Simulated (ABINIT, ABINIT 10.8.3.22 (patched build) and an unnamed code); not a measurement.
**Excitons of LiHF2 (R-3m): kernels and approximations**

Wanted: excitons and ε₂ of LiHF2 (R-3m), with cost.

Program: ABINIT 10.8.3.22 (patched build) and the unnamed code. Level of theory: LDA and many-body steps on it, plane waves. Results are calculated unless marked as measured.

**1. The structure**

Symmetry: R-3m, No. 166, trigonal system. Conventional cell: a = 2.934 Å, b = 2.934 Å, c = 13.100 Å, α = 90.00°, β = 90.00°, γ = 120.00°. Li has 6 F at 1.99 Å nearest. Nearest to H lie 2 F at 1.14 Å. Nearest to F lie 1 H at 1.14 Å and 3 Li at 1.99 Å. Farther neighbours and most contacts between anions are not listed.

The cell and positions are those that the Materials Project relaxed with its own functionals (PBE, PBE+U or r2SCAN), kept fixed.

**2. Empty states on the mesh, 4×4×4 mesh, 28 bands**

This step: ABINIT 10.8.3.22 (patched build); DFT, LDA, plane waves, norm-conserving pseudopotentials.

The sums over transitions need many empty states on a uniform mesh; this step solves for them.

run.abi reads:

```
acell 3*1.0 Angstrom
rprim 
  1.466983587415 0.846963369091 4.366688724100
  -1.466983587415 0.846963369091 4.366688724100
  0.000000000000 -1.693926738182 4.366688724100
ntypat 3
znucl 3 1 9
natom 4
typat 1 2 3 3
xred 
  0.000000000000 0.000000000000 0.000000000000
  0.500000000000 0.500000000000 0.500000000000
  0.413301880000 0.413301880000 0.413301880000
  0.586698120000 0.586698120000 0.586698120000
pp_dirpath "pseudos"
pseudos "Li.upf, H.upf, F.upf"
ecut 36
ngkpt 4 4 4
nshiftk 1
shiftk 0 0 0
kptopt 1
chksymbreak 0
iscf -2
irdden 1
istwfk *1
nband 28
nbdbuf 4
tolwfr 1e-09
nstep 60
prtvol 0
indata_prefix "in"
outdata_prefix "out"
tmpdata_prefix "tmp"
```

The run is started by

```bash
$ abinit run.abi > log
```

Numbers of over 12 decimals in the logs are rounded to 6 here.

What it wrote:

```text
.Version 10.8.3.22 of ABINIT. v10.8.2 released Aug 2026.

 Symmetries : space group R-3 m (#166); Bravais hR (rhombohedral)
[... echo of the input left out ...]
== DATASET  1 ==================================================================
-   mpi_nproc: 1, omp_nthreads: -1 (-1 if OMP is not activated)

--- !DatasetInfo
iteration_state: {dtset: 1, }
dimensions: {natom: 4, nkpt: 13, mband: 28, nsppol: 1, nspinor: 1, nspden: 1, mpw: 2290, }
cutoff_energies: {ecut:  36.0, pawecutdg:  -1.0, }
[...]
-0.10904    0.19618    0.36890    0.51640    0.58138    0.63051    0.63051    0.77187
   0.77187    0.83396    0.92270    0.92270    0.99077    0.99077    1.03180    1.06822
   1.18728    1.19514    1.19514    1.24632
 prteigrs : prtvol=0 or 1, do not print more k-points.

== END DATASET(S) ==============================================================
================================================================================

 -outvars: echo values of variables after computation  --------
            nband          28
             nkpt          13
          spgroup         166
 [... the other variables as echoed above ...]

 Calculation completed.
```

Wall time 27 s (1 MPI rank of Arm Neoverse N1, shared host); peak memory 0.08 GiB.

Numbers from this step:

```yaml
gap: 8.102 eV
k_of_the_valence_top: 0.5, 0.5, 0.5
k_of_the_conduction_bottom: 0, 0, 0
least_direct_gap: 8.305 eV
k_points_computed: 13
lowest_point_of_the_top_converged_band_above_the_valence_top: 28.35 eV
```

On this mesh the gap is 8.102 eV.

The density comes from a self-consistent run that is not shown.

**3. Screening, 4×4×4 mesh, 24 bands, screening to 98 eV**

The RPA dielectric matrix is built and inverted for each q.

This step: RPA screening on LDA, plane waves, norm-conserving pseudopotentials.

run.abi, as its differences from that of step 2:

```diff
@@ -22,10 +22,11 @@
 chksymbreak 0
-iscf -2
-irdden 1
 istwfk *1
-nband 28
-nbdbuf 4
-tolwfr 1e-09
-nstep 60
-prtvol 0
+occopt 1
+irdwfk 1
+optdriver 3
+nband 24
+ecuteps 3.6
+inclvkb 2
+awtr 1
+symchi 1
 indata_prefix "in"
```

The run is started by

```bash
$ abinit run.abi > log
```

What it wrote:

```text
.Version 10.8.3.22 of ABINIT. v10.8.2 released Aug 2026.

 Symmetries : space group R-3 m (#166); Bravais hR (rhombohedral)
[... echo of the input left out ...]
== DATASET  1 ==================================================================
-   mpi_nproc: 1, omp_nthreads: -1 (-1 if OMP is not activated)

--- !DatasetInfo
iteration_state: {dtset: 1, }
dimensions: {natom: 4, nkpt: 13, mband: 24, nsppol: 1, nspinor: 1, nspden: 1, mpw: 2290, }
cutoff_energies: {ecut:  36.0, pawecutdg:  -1.0, }
[...]
--------------------------------------------------------------------------------
[... chi0 elements left out ...]
 For q-point:  0.000010 0.000020 0.000030
  dielectric constant =   1.8797
  dielectric constant without local fields =   1.9405

  Average fulfillment of the sum rule on Im[epsilon] for q-point    1 :     24.75  [%]
[... wings left out ...]
  q-point number  2        q = ( 0.250000, 0.000000, 0.000000) [r.l.u.]
--------------------------------------------------------------------------------
[... chi0 elements left out ...]
  Average fulfillment of the sum rule on Im[epsilon] for q-point    2 :     35.66  [%]

 [... 11 further q-points ...]
```

It took 62 s on 1 MPI rank; peak memory 0.27 GiB.

Numbers from this step:

```yaml
eps_infinity_with_local_fields_on_this_mesh_along_the_program_s_q_direction: 1.880
the_same_without_local_fields: 1.940
plasma_frequency: 27.61 eV
plane_waves_in_the_screening_matrix: 73
```

Local fields lower ε∞ by 3 %.

**4. Self-energy, 4×4×4 mesh, 24 bands, screening to 98 eV**

The self-energy is evaluated for the states that the input lists, and the levels follow from it, in one-shot runs by the linearised quasiparticle equation.

This step: G0W0 on LDA, plane waves, norm-conserving pseudopotentials.

run.abi, as its differences from that of step 3:

```diff
@@ -25,8 +25,17 @@
 irdwfk 1
-optdriver 3
+optdriver 4
 nband 24
+gwcalctyp 0
+ecutsigx 36
+symsigma 1
+nkptgw 2
+kptgw 
+  0.5000000000 0.5000000000 0.5000000000
+  0.0000000000 0.0000000000 0.0000000000
+bdgw 
+  8 11
+  8 11
 ecuteps 3.6
-inclvkb 2
-awtr 1
-symchi 1
+irdscr 1
+ppmodel 1
 indata_prefix "in"
```

The run is started by

```bash
$ abinit run.abi > log
```

What it wrote:

```text
.Version 10.8.3.22 of ABINIT. v10.8.2 released Aug 2026.

 Symmetries : space group R-3 m (#166); Bravais hR (rhombohedral)
[... echo of the input left out ...]
== DATASET  1 ==================================================================
-   mpi_nproc: 1, omp_nthreads: -1 (-1 if OMP is not activated)

--- !DatasetInfo
iteration_state: {dtset: 1, }
dimensions: {natom: 4, nkpt: 13, mband: 24, nsppol: 1, nspinor: 1, nspden: 1, mpw: 2290, }
cutoff_energies: {ecut:  36.0, pawecutdg:  -1.0, }
[...]
Band     E0 <VxcDFT>   SigX SigC(E0)      Z dSigC/dE  Sig(E)    E-E0       E
[...]
10   5.338 -11.080  -6.071  -2.340   0.901  -0.110  -8.676   2.404   7.742
       11  10.038  -9.600  -3.792  -2.576   0.903  -0.107  -6.681   2.918  12.956

== END DATASET(S) ==============================================================
================================================================================

 -outvars: echo values of variables after computation  --------
           etotal      0.0000000000E+00
            nband          24
             nkpt          13
          spgroup         166
 [... the other variables as echoed above ...]

 Calculation completed.
```

Elapsed: 8.8 s, on 1 MPI rank; peak memory 0.32 GiB.

This step gave:

| Item | Value |
| --- | --- |
| G0W0 gap on the points computed | 13.17 eV |
| starting gap on the mesh | 8.102 eV |
| k of the valence top | 0.5, 0.5, 0.5 |
| k of the conduction bottom | 0, 0, 0 |
| least direct G0W0 gap on the computed points | 13.41 eV |

The gap on the mesh goes from 8.10 eV to 13.17 eV, a correction of +5.06 eV.

The gap opens by 5.065 eV; the next steps shift the empty bands rigidly by 5.065 eV.

**5. Excitons**

Light makes an electron and a hole together. The Bethe-Salpeter equation adds their screened attraction and their exchange, in a window of bands around the gap.

This step: Bethe-Salpeter equation on LDA with a scissors shift, plane waves, norm-conserving pseudopotentials.

run.abi, as its differences from that of step 4:

```diff
@@ -25,17 +25,17 @@
 irdwfk 1
-optdriver 4
-nband 24
-gwcalctyp 0
-ecutsigx 36
-symsigma 1
-nkptgw 2
-kptgw 
-  0.5000000000 0.5000000000 0.5000000000
-  0.0000000000 0.0000000000 0.0000000000
-bdgw 
-  8 11
-  8 11
+optdriver 99
+bs_calctype 1
+mbpt_sciss 5.065 eV
+bs_loband 4
+nband 11
+bs_exchange_term 1
+bs_coulomb_term 11
+bs_coupling 0
+bs_algorithm 1
+bs_freq_mesh 0 19 0.1 eV
+zcut 0.15 eV
 ecuteps 3.6
+ecutwfn 18
+inclvkb 2
 irdscr 1
-ppmodel 1
 indata_prefix "in"
```

The run is started by

```bash
$ abinit run.abi > log
```

What it wrote:

```text
.Version 10.8.3.22 of ABINIT. v10.8.2 released Aug 2026.

 Symmetries : space group R-3 m (#166); Bravais hR (rhombohedral)
[... echo of the input left out ...]
== DATASET  1 ==================================================================
-   mpi_nproc: 1, omp_nthreads: -1 (-1 if OMP is not activated)

--- !DatasetInfo
iteration_state: {dtset: 1, }
dimensions: {natom: 4, nkpt: 13, mband: 11, nsppol: 1, nspinor: 1, nspden: 1, mpw: 813, }
cutoff_energies: {ecut:  18.0, pawecutdg:  -1.0, }
electrons: {nelect:   1.80000000E+01, charge:   0.00000000E+00, occopt:   1.00000000E+00, tsmear:   1.00000000E-02, }

 Exciton: Calculation of dielectric properties by solving the Bethe-Salpeter equation
 in frequency domain and reciprocal space on a transitions basis set.
 Based on a program developed by L. Reining, V. Olevano, F. Sottile,
 S. Albrecht, and G. Onida. Incorporated in ABINIT by M. Giantomassi.

.Using double precision arithmetic ; gwpc =  8

[... cell and pseudopotentials left out ...]
--------------------------------------------------------------------------------

 ==== K-mesh for the wavefunctions ====
 Number of points in the irreducible wedge :    13
[... list of points left out ...]
 Together with 12 symmetry operations and time-reversal symmetry
 yields    64 points in the full Brillouin Zone.

 ==== Q-mesh for the screening function ====
 Number of points in the irreducible wedge :    13
[... list of points left out ...]
 Together with 12 symmetry operations and time-reversal symmetry
 yields    64 points in the full Brillouin Zone.

 vcoul_init : cutoff-mode = AUXILIARY_FUNCTION
 q-points for optical limit:   1
     1)      0.000010    0.000020    0.000030
 setmesh: FFT mesh size selected  =    25x   25x   25
          total number of points  =        15625

 ==== Fundamental parameters for the solution of the Bethe-Salpeter equation: ====
 Algorithm: Direct diagonalization.
 Dimension of the v, W matrices,  npweps  = 73
 Cutoff for the wavefunctions,    npwwfn  = 813
 Number of k-points in the IBZ,   nkibz   = 13
 Highest empty band included,     nband   = 11
 === Spin UP ===
 Number of resonant transitions          768
 Lowest occupied state                   4
 Highest occupied state                  9
 Lowest unoccupied state                 10
 Highest unoccupied state                11
 Minimum frequency [eV]           Emin    =   0.00
 Maximum frequency [eV]           Emax    =  19.00
 Frequency step [eV]              dE      =   0.10
 Lorentzian broadening [eV]       eta     =   0.15
 RPA L0 with KS energies and KS wavefunctions
 Scissors operator energy [eV] =          5.07
 Local fields effects (v term) included
 Excitonic effects (W term) included
 Full W_GG' included
 W is read from an external SCR file
 Resonant-only calculation (Hermitian case)

 Calculating epsilon_Macro(q-->0,w), along the following directions:
 q = (  0.750215  0.000000  0.000000) [r.l.u.]
 q = (  0.000000  0.750215  0.000000) [r.l.u.]
 q = (  0.000000  0.000000  0.750215) [r.l.u.]
 q = (  0.441209 -0.441209  0.000000) [r.l.u.]
 q = (  0.254732  0.254732 -0.509464) [r.l.u.]
 q = (  1.313322  1.313322  1.313322) [r.l.u.]
 Number of electrons calculated from density =   17.9604; Expected =   18.0000
 average of density, n =  0.081757
 r_s =    1.4293
 omega_plasma =   27.5816 [eV]

. Writing resonant excitonic Hamiltonian on file out_BSR; file size=   0.00 [Gb].
 Direct diagonalization of the resonant excitonic Hamiltonian, Matrix size= 768
. Using LAPACK sequential version.
 Excitonic eigenvalues in eV up to n=   32
  11.06944  11.07670  11.34765  11.35986  11.49046  12.11937  12.12107  12.25449
  12.25646  12.55322  12.55835  12.67498  12.70545  12.71023  12.78237  12.78392
  12.92398  12.94124  13.08163  13.09337  13.09747  13.18311  13.26258  13.28251
  13.29579  13.30469  13.31264  13.31355  13.34321  13.35062  13.44165  13.52192

 First excitonic eigenvalue=   11.07 [eV]
 Last  excitonic eigenvalue=   23.81 [eV]

 GW  direct gap      13.37  0.00 [eV]
 EXC direct gap      11.07  0.00 [eV]
 EXC binding energy   2.30  0.00 [eV]

 Excitonic eigenvalues up to the GW energy gap [eV]
  1 ( 11.07  0.00)
  2 ( 11.08  0.00)
  3 ( 11.35  0.00)
  4 ( 11.36  0.00)
  5 ( 11.49  0.00)
  6 ( 12.12  0.00)
[...]
28 ( 13.31  0.00)
 29 ( 13.34  0.00)
 30 ( 13.35  0.00)

 Macroscopic dielectric function:
 omega [eV] <KS_RPA_nlf>  <GW_RPA_nlf>  <BSE>
   0.0000   1.4255   0.0000   1.3000   0.0000   1.3772   0.0000
   0.1000   1.4255   0.0001   1.3000   0.0000   1.3772   0.0001
   0.2000   1.4256   0.0002   1.3001   0.0001   1.3773   0.0001
   0.3000   1.4257   0.0003   1.3001   0.0001   1.3774   0.0002
   0.4000   1.4260   0.0004   1.3002   0.0001   1.3775   0.0003
   0.5000   1.4262   0.0005   1.3003   0.0002   1.3777   0.0003
   0.6000   1.4266   0.0006   1.3004   0.0002   1.3779   0.0004
   0.7000   1.4270   0.0006   1.3005   0.0002   1.3782   0.0004
   0.8000   1.4274   0.0007   1.3007   0.0002   1.3785   0.0005
   0.9000   1.4280   0.0008   1.3009   0.0003   1.3789   0.0006

 Writing KS-RPA macroscopic dielectric function without local fields to file: out_RPA_NLF_MDF
 Writing GW-RPA macroscopic dielectric function without local fields to file: out_GW_NLF_MDF
 Writing EXC Macroscopic dielectric function to file: out_EXC_MDF

== END DATASET(S) ==============================================================
================================================================================

 -outvars: echo values of variables after computation  --------
           etotal      0.0000000000E+00
            nband          11
             nkpt          13
          spgroup         166
 [... the other variables as echoed above ...]

 Calculation completed.
```

The job ended after 2.1 min (1 MPI rank; peak memory 0.14 GiB).

This step gave:

```yaml
direct_gap_of_the_transition_levels: 13.37 eV
transitions_in_the_window: 768
first_strong_exciton_over_a_fiftieth_of_the_strongest_listed: 11.35 eV
lowest_state: 11.07 eV
binding_of_the_lowest_state_below_the_direct_gap: 2.301 eV
coulomb_term_of_one_mesh_cell: 1.703 eV
```

The binding is 1.4 times the screened Coulomb term of one mesh cell (1.70 eV), so it is not shown settled.

The lowest state lies at 11.069 eV, 2.301 eV under the direct gap.

Lines within 3 meV are set at the lowest of them, and the highest group, which the list may cut short, is left out. Lines of the exciton spectrum (strongest = 100):

```tsv
position (eV)	lines merged	oscillator strength, relative
11.069	1	0.7
11.077	1	0.8
11.348	1	95
11.360	1	91
11.491	1	100
12.119	2	0.0
12.255	2	8.7
12.553	1	13
12.558	1	12
12.675	1	58
12.706	1	0.1
12.710	1	0.2
```

The ε₂ has structure finer than the step of the table below, so its rows give means over 0.5 eV, whole bins alone (the curve runs from 0 to 18.9 eV). Peaks (eV: height): BSE 11.40: 4.45, 12.70: 1.54, 15.20: 2.23, 16.80: 1.00; no electron-hole interaction 13.60: 0.558, 14.20: 0.643, 15.20: 1.49, 16.60: 0.997, 17.50: 1.79, 18.30: 1.96; Kohn-Sham, no shift 8.50: 0.580, 9.10: 0.663, 10.10: 1.53, 13.30: 1.95, 14.90: 1.52.

Mean over the three Cartesian directions of q; broadening 0.15 eV; transition window only. Limits: finite bands, cutoff and mesh; exciton not shown settled in the k mesh. The ε₂ by photon energy; means over each step:

```tsv
photon energy (eV)	BSE	no electron-hole interaction	Kohn-Sham, no shift
0.5	3.3e-4	1.6e-4	4.7e-4
1.0	6.7e-4	3.2e-4	9.9e-4
1.5	0.00103	4.9e-4	0.00152
2.0	0.00141	6.7e-4	0.00208
2.5	0.00181	8.5e-4	0.00267
3.0	0.00225	0.00104	0.00337
3.5	0.00274	0.00122	0.00417
4.0	0.00330	0.00145	0.00513
4.5	0.00393	0.00169	0.00629
5.0	0.00468	0.00193	0.00775
5.5	0.00561	0.00223	0.00972
6.0	0.00673	0.00256	0.0124
6.5	0.00814	0.00293	0.0164
7.0	0.00998	0.00335	0.0232
7.5	0.0125	0.00386	0.0379
8.0	0.0159	0.00443	0.103
8.5	0.0211	0.00512	0.418
9.0	0.0294	0.00597	0.458
9.5	0.0443	0.00703	0.503
10.0	0.0768	0.00839	1.05
10.5	0.179	0.0102	1.17
11.0	1.04	0.0127	1.00
11.5	2.92	0.0165	0.837
12.0	0.595	0.0227	1.02
12.5	1.07	0.0356	1.68
13.0	1.18	0.0849	1.67
13.5	0.640	0.399	1.38
14.0	0.555	0.437	1.19
14.5	0.701	0.496	0.825
15.0	1.71	0.951	1.27
15.5	0.990	1.17	1.05
16.0	0.497	1.06	0.426
16.5	0.764	0.851	0.202
17.0	0.858	0.910	0.172
17.5	0.858	1.67	0.174
18.0	0.568	1.65	0.107
18.5	0.549	1.46	0.149
```

**6. Triplet (no exchange term)**

run.abi, as its differences from that of step 5:

```diff
@@ -28,5 +28,5 @@
 mbpt_sciss 5.065 eV
-bs_loband 4
+bs_loband 5
 nband 11
-bs_exchange_term 1
+bs_exchange_term 0
 bs_coulomb_term 11
@@ -34,3 +34,3 @@
 bs_algorithm 1
-bs_freq_mesh 0 19 0.1 eV
+bs_freq_mesh 0 17 0.1 eV
 zcut 0.15 eV
```

The run is started by

```bash
$ abinit run.abi > log
```

What it wrote:

```text
.Version 10.8.3.22 of ABINIT. v10.8.2 released Aug 2026.

 Symmetries : space group R-3 m (#166); Bravais hR (rhombohedral)
[... echo of the input left out ...]
== DATASET  1 ==================================================================
-   mpi_nproc: 1, omp_nthreads: -1 (-1 if OMP is not activated)

--- !DatasetInfo
iteration_state: {dtset: 1, }
dimensions: {natom: 4, nkpt: 13, mband: 11, nsppol: 1, nspinor: 1, nspden: 1, mpw: 813, }
cutoff_energies: {ecut:  18.0, pawecutdg:  -1.0, }
electrons: {nelect:   1.80000000E+01, charge:   0.00000000E+00, occopt:   1.00000000E+00, tsmear:   1.00000000E-02, }

 Exciton: Calculation of dielectric properties by solving the Bethe-Salpeter equation
 in frequency domain and reciprocal space on a transitions basis set.
 Based on a program developed by L. Reining, V. Olevano, F. Sottile,
 S. Albrecht, and G. Onida. Incorporated in ABINIT by M. Giantomassi.

.Using double precision arithmetic ; gwpc =  8

[... cell and pseudopotentials left out ...]
--------------------------------------------------------------------------------

 ==== K-mesh for the wavefunctions ====
 Number of points in the irreducible wedge :    13
[... list of points left out ...]
 Together with 12 symmetry operations and time-reversal symmetry
 yields    64 points in the full Brillouin Zone.

 ==== Q-mesh for the screening function ====
 Number of points in the irreducible wedge :    13
[... list of points left out ...]
 Together with 12 symmetry operations and time-reversal symmetry
 yields    64 points in the full Brillouin Zone.

 vcoul_init : cutoff-mode = AUXILIARY_FUNCTION
 q-points for optical limit:   1
     1)      0.000010    0.000020    0.000030
 setmesh: FFT mesh size selected  =    25x   25x   25
          total number of points  =        15625

[...]
average of density, n =  0.081757
 r_s =    1.4293
 omega_plasma =   27.5816 [eV]

. Writing resonant excitonic Hamiltonian on file out_BSR; file size=   0.00 [Gb].
 Direct diagonalization of the resonant excitonic Hamiltonian, Matrix size= 640
. Using LAPACK sequential version.
 Excitonic eigenvalues in eV up to n=   32
  10.99589  11.00358  11.28426  11.29745  11.42261  12.11769  12.11940  12.25144
  12.25350  12.54490  12.55026  12.64237  12.68619  12.69250  12.77994  12.78159
  12.89683  12.91015  13.05642  13.06760  13.09311  13.18760  13.25491  13.28226
  13.28697  13.28744  13.30460  13.31325  13.34151  13.34637  13.43228  13.50856

 First excitonic eigenvalue=   11.00 [eV]
 Last  excitonic eigenvalue=   20.72 [eV]

 GW  direct gap      13.37  0.00 [eV]
 EXC direct gap      11.00  0.00 [eV]
 EXC binding energy   2.37  0.00 [eV]

 Excitonic eigenvalues up to the GW energy gap [eV]
  1 ( 11.00  0.00)
  2 ( 11.00  0.00)
  3 ( 11.28  0.00)
[...]
29 ( 13.34  0.00)
 30 ( 13.35  0.00)

 Macroscopic dielectric function:
 omega [eV] <KS_RPA_nlf>  <GW_RPA_nlf>  <BSE>
   0.0000   1.4069   0.0000   1.2856   0.0000   1.3648   0.0000
   0.1000   1.4069   0.0001   1.2856   0.0000   1.3648   0.0001
   0.2000   1.4070   0.0002   1.2856   0.0001   1.3649   0.0001
[...]
0.8000   1.4088   0.0007   1.2862   0.0002   1.3662   0.0005
   0.9000   1.4094   0.0008   1.2864   0.0003   1.3665   0.0006

 Writing KS-RPA macroscopic dielectric function without local fields to file: out_RPA_NLF_MDF
 Writing GW-RPA macroscopic dielectric function without local fields to file: out_GW_NLF_MDF
 Writing EXC Macroscopic dielectric function to file: out_EXC_MDF

== END DATASET(S) ==============================================================
================================================================================

 -outvars: echo values of variables after computation  --------
           etotal      0.0000000000E+00
            nband          11
             nkpt          13
          spgroup         166
 [... the other variables as echoed above ...]

 Calculation completed.
```

It took 89 s on 1 MPI rank; peak memory 0.14 GiB.

The lowest triplet lies at 10.996 eV; without spin-orbit coupling triplets are dark, so no spectrum is read.

(Part 1 of 3 ends here.)

[Paths, hosts, dates, memory and timing lines, banners, echoed tables and standing remarks are left out of the program output.]

[Logs are printed without paths, hosts, clocks, repeated set-up lines and the standing remarks that a program may print on its own settings, such as how far it seeks lower states.]

[Runs of the session that timed out or met a known fault of the program may be left out.]

[Hosts, paths, dates, database ids (printed as entryN), source tags and the programs' standing remarks are cut or masked in the printed files.]

[G0W0 gaps are taken among the corrected bands and points alone; a level outside them can change the order at an edge.]

[Where the unnamed code stands beside ABINIT at settings called matched, ABINIT's density can come from a denser mesh and the files from another edition; pairs whose starting gaps differed by over 0.03 eV were left out, so agreement reads better than it is.]
